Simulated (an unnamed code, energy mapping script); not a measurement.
# Cr3Pd: energy mapping under PBE

How strongly do the moments of Cr3Pd couple under PBE? The plan is to run several orders and fit a Heisenberg model.

Calculated with the unnamed code; PBE; plane waves, collinear spin, no spin–orbit coupling.

This is a report of a sequence of runs, with most program output left out.

In doubt: warnings of the run leave room for a lower electronic state (step 2), so energies may not be the lowest and differences between runs may mislead.

### 1. The starting structure

Symmetry: Pm-3m, No. 221, cubic system. Conventional cell: a = 3.694 Å, b = 3.694 Å, c = 3.694 Å, α = 90.00°, β = 90.00°, γ = 90.00°. Cr has 8 Cr at 2.61 Å and 4 Pd at 2.61 Å nearest. Pd has 12 Cr at 2.61 Å nearest. invented: Ni3Pt (Pm-3m) with Pd for Pt, Cr for Ni. Farther neighbours are not listed.

This cell was built for the study (invented: Ni3Pt (Pm-3m) with Pd for Pt, Cr for Ni), not taken from an experiment; the compound need not form in this structure.

The cell was relaxed beforehand in the unnamed code under PBE, from parallel moments.

No correction acts on the open shell here, which makes this the cheap baseline.

### 2. Probe run

One run in the crystal's own cell, under PBE with U = 3.15 eV on Cr d, ortho-atomic projectors, shows which elements keep a moment. Transition or f elements with 0.3 μB or more enter the spin model; moments induced on other atoms do not.

The input, input.yaml:

```yaml
crystal:
  lattice:
    - [3.694242175, 0.0, 0.0]
    - [0.0, 3.694242175, 0.0]
    - [0.0, 0.0, 3.694242175]
  atoms:
    - { symbol: Cr, position: [0.5, 0.0, 0.5], spin: 2.5 }
    - { symbol: Cr, position: [0.0, 0.5, 0.5], spin: 2.5 }
    - { symbol: Cr, position: [0.5, 0.5, 0.0], spin: 2.5 }
    - { symbol: Pd, position: [0.0, 0.0, 0.0] }
magnetization:
  spin_polarized: true
kpoints:
  mp_grid: { grid: [11, 11, 11] }
hamiltonian:
  xc: pbe
  hubbard:
    sites: [{ species: Cr, l: d, u_eff: 3.15 }]
    projectors: ortho-atomic
scf:
  occupations: { method: fermi_dirac, width: 0.1 }
output:
  eigenvalues: true
```

On the command line:

```bash
> dft run input.yaml --threads 4 --pin off --max-ram 8192MiB --backend cpu --events-out ev --progress --plain --runs-dir out
```

Wall time 7.8 s (4 threads of Arm Neoverse V1, shared host); peak memory 0.57 GiB.

Spin moment in the sphere by atom:

| atom | spin moment in the sphere (μB) |
| --- | --- |
| Cr1 | 3.62 |
| Cr2 | 3.62 |
| Cr3 | 3.62 |
| Pd4 | 0.27 |

The run ends ferromagnetic; Cr carries the moments.

### 3. Order 1: parallel, cell A of 4 atoms

Each cell gets its own parallel run on the same mesh, so that most of the mesh error cancels in the differences.

input.yaml: that of step 2 with these lines changed.

```diff
@@ -16,5 +16,2 @@
   xc: pbe
-  hubbard:
-    sites: [{ species: Cr, l: d, u_eff: 3.15 }]
-    projectors: ortho-atomic
 scf:
@@ -23 +20,5 @@
   eigenvalues: true
+  write_density: true
+  write_potential: true
+  elf: true
+  volumetric_format: npy
```

The job ended after 88 s (4 threads; peak memory 1.8 GiB; 5.7 min of CPU time).

Spin moment in the sphere by atom:

| atom | spin moment in the sphere (μB) |
| --- | --- |
| Cr1 | 0.66 |
| Cr2 | -1.19 |
| Cr3 | 0.66 |
| Pd4 | 0.01 |

The run ends ferrimagnetic, not as typed: a moment turned or collapsed in the SCF or in the program's search for a lower state.

Spin density in the ac plane at fractional y = 0.000, with atoms of Cr and Pd within 0.2 Å of it.

Ten even steps from '_' (-0.04 e/Å³) to '@' (0.97 e/Å³), each cell a mean:
```
____________________________
____________________________
____________________________
____________....____________
__________..::::..__________
________..::++**==::..______
________..==%%@@**--..______
________..--**##++::..______
__________..::--::..________
____________......__________
____________________________
____________________________
____________________________
__....__________________..__
```
Columns run along a (3.7 Å), rows up along c (3.7 Å). Atoms in or near the plane, at fractional coordinates: Cr at (0.50, 0.50), Pd at (0.00, 0.00).

ELF in the ac plane at fractional y = 0.000, with atoms of Cr and Pd within 0.2 Å of it. It is the smooth field of the valence electrons, not physical close to the nuclei.

Ten even steps from '0' (0.12) to '9' (0.94), each cell a mean:
```
34431222211343
44421211111244
43211100011123
11110001001111
11100256410111
22101589840012
22102799961012
22101699851012
12100367520121
11110012100111
32211000001123
44321111111244
34421222211344
13431122211443
```
Columns run along a (3.7 Å), rows up along c (3.7 Å). Atoms in or near the plane, at fractional coordinates: Cr at (0.50, 0.50), Pd at (0.00, 0.00).

### 4. Run 2 (parallel; cell B, 8 atoms)

A new cell needs its own zero of energy.

The input, input.yaml:

```yaml
crystal:
  lattice:
    - [-3.694242175, 0.0, -3.694242175]
    - [0.0, -3.694242175, -3.694242175]
    - [-3.694242175, -3.694242175, 0.0]
  atoms:
    - { symbol: Cr, position: [0.0, 0.5, 0.5], spin: 2.5 }
    - { symbol: Cr, position: [0.5, 0.0, 0.0], spin: 2.5 }
    - { symbol: Cr, position: [0.5, 0.0, 0.5], spin: 2.5 }
    - { symbol: Cr, position: [0.0, 0.5, 0.0], spin: 2.5 }
    - { symbol: Cr, position: [0.5, 0.5, 0.0], spin: 2.5 }
    - { symbol: Cr, position: [0.0, 0.0, 0.5], spin: 2.5 }
    - { symbol: Pd, position: [0.5, 0.5, 0.5] }
    - { symbol: Pd, position: [0.0, 0.0, 0.0] }
magnetization:
  spin_polarized: true
kpoints:
  mp_grid: { grid: [9, 9, 9] }
hamiltonian:
  xc: pbe
scf:
  occupations: { method: fermi_dirac, width: 0.1 }
output:
  eigenvalues: true
```

Wall time 4.5 min (4 threads); peak memory 4.1 GiB; 17 min of CPU time.

Spin moment in the sphere by atom:

| atom | spin moment in the sphere (μB) |
| --- | --- |
| Cr1 | 1.20 |
| Cr2 | 1.20 |
| Cr3 | -0.66 |
| Cr4 | -0.66 |
| Cr5 | -0.66 |
| Cr6 | -0.66 |
| Pd7 | -0.01 |
| Pd8 | -0.01 |

The run ends ferrimagnetic, not as typed: a moment turned or collapsed in the SCF or in the program's search for a lower state.

### 5. Run 3 (parallel; cell C, 8 atoms)

The parallel order again, as the reference for this cell.

This run holds the same structure in another cell (a 5.224 → 3.694 Å, b 5.224 → 3.694 Å, c 5.224 → 7.388 Å, α 60.0 → 90.0°, β 60.0 → 90.0°, γ 60.0 → 90.0°).

The input, input.yaml:

```yaml
crystal:
  lattice:
    - [3.694242175, 0.0, 0.0]
    - [0.0, 3.694242175, 0.0]
    - [0.0, 0.0, 7.38848435]
  atoms:
    - { symbol: Cr, position: [0.5, 0.0, 0.25], spin: 2.5 }
    - { symbol: Cr, position: [0.5, 0.0, 0.75], spin: 2.5 }
    - { symbol: Cr, position: [0.0, 0.5, 0.25], spin: 2.5 }
    - { symbol: Cr, position: [0.0, 0.5, 0.75], spin: 2.5 }
    - { symbol: Cr, position: [0.5, 0.5, 0.0], spin: 2.5 }
    - { symbol: Cr, position: [0.5, 0.5, 0.5], spin: 2.5 }
    - { symbol: Pd, position: [0.0, 0.0, 0.0] }
    - { symbol: Pd, position: [0.0, 0.0, 0.5] }
magnetization:
  spin_polarized: true
kpoints:
  mp_grid: { grid: [11, 11, 6] }
hamiltonian:
  xc: pbe
scf:
  occupations: { method: fermi_dirac, width: 0.1 }
output:
  eigenvalues: true
```

It took 4.1 min on 4 threads; peak memory 2.8 GiB.

The run ends ferrimagnetic, not as typed: a moment turned or collapsed in the SCF or in the program's search for a lower state.

### 6. Mapping onto a Heisenberg model

Each energy difference is a sum of couplings weighted by the pairs that the order reverses. A few near shells are fitted to the differences by least squares. Energies are those extrapolated to zero occupation width, not the free energies F.

The orders that converged (zero: parallel moments in the same cell):

| order | atoms | energy (meV a magnetic atom) | moments (μB) | moments kept as typed |
| --- | --- | --- | --- | --- |
| parallel in cell A (typed; ended ferrimagnetic) | 4 | - | 0.66 to 1.19 | no |
| parallel in cell B (typed; ended ferrimagnetic) | 8 | - | 0.66 to 1.20 | no |
| parallel in cell C (typed; ended ferrimagnetic) | 8 | - | 0.66 to 1.20 | no |

No pair of orders in one cell converged with its signs kept, so no coupling can be fitted.

### 7. Results

```
couplings : not obtained
```

What this shows: Only parallel starts were run, since none kept its moments as typed; they end ferrimagnetic.

[Logs and program files are shortened in this print: banners, set-up blocks, solver, clock and traceback lines can be left out without a mark of their own.]

[Logs are printed without paths, hosts, clocks, repeated set-up lines and the standing remarks that a program may print on its own settings, such as how far it seeks lower states.]

[Hosts, paths, dates, database ids (printed as entryN), source tags and the programs' standing remarks are cut or masked in the printed files.]

[Where a cell is said to come from a database of computed structures, the database is the Materials Project.]
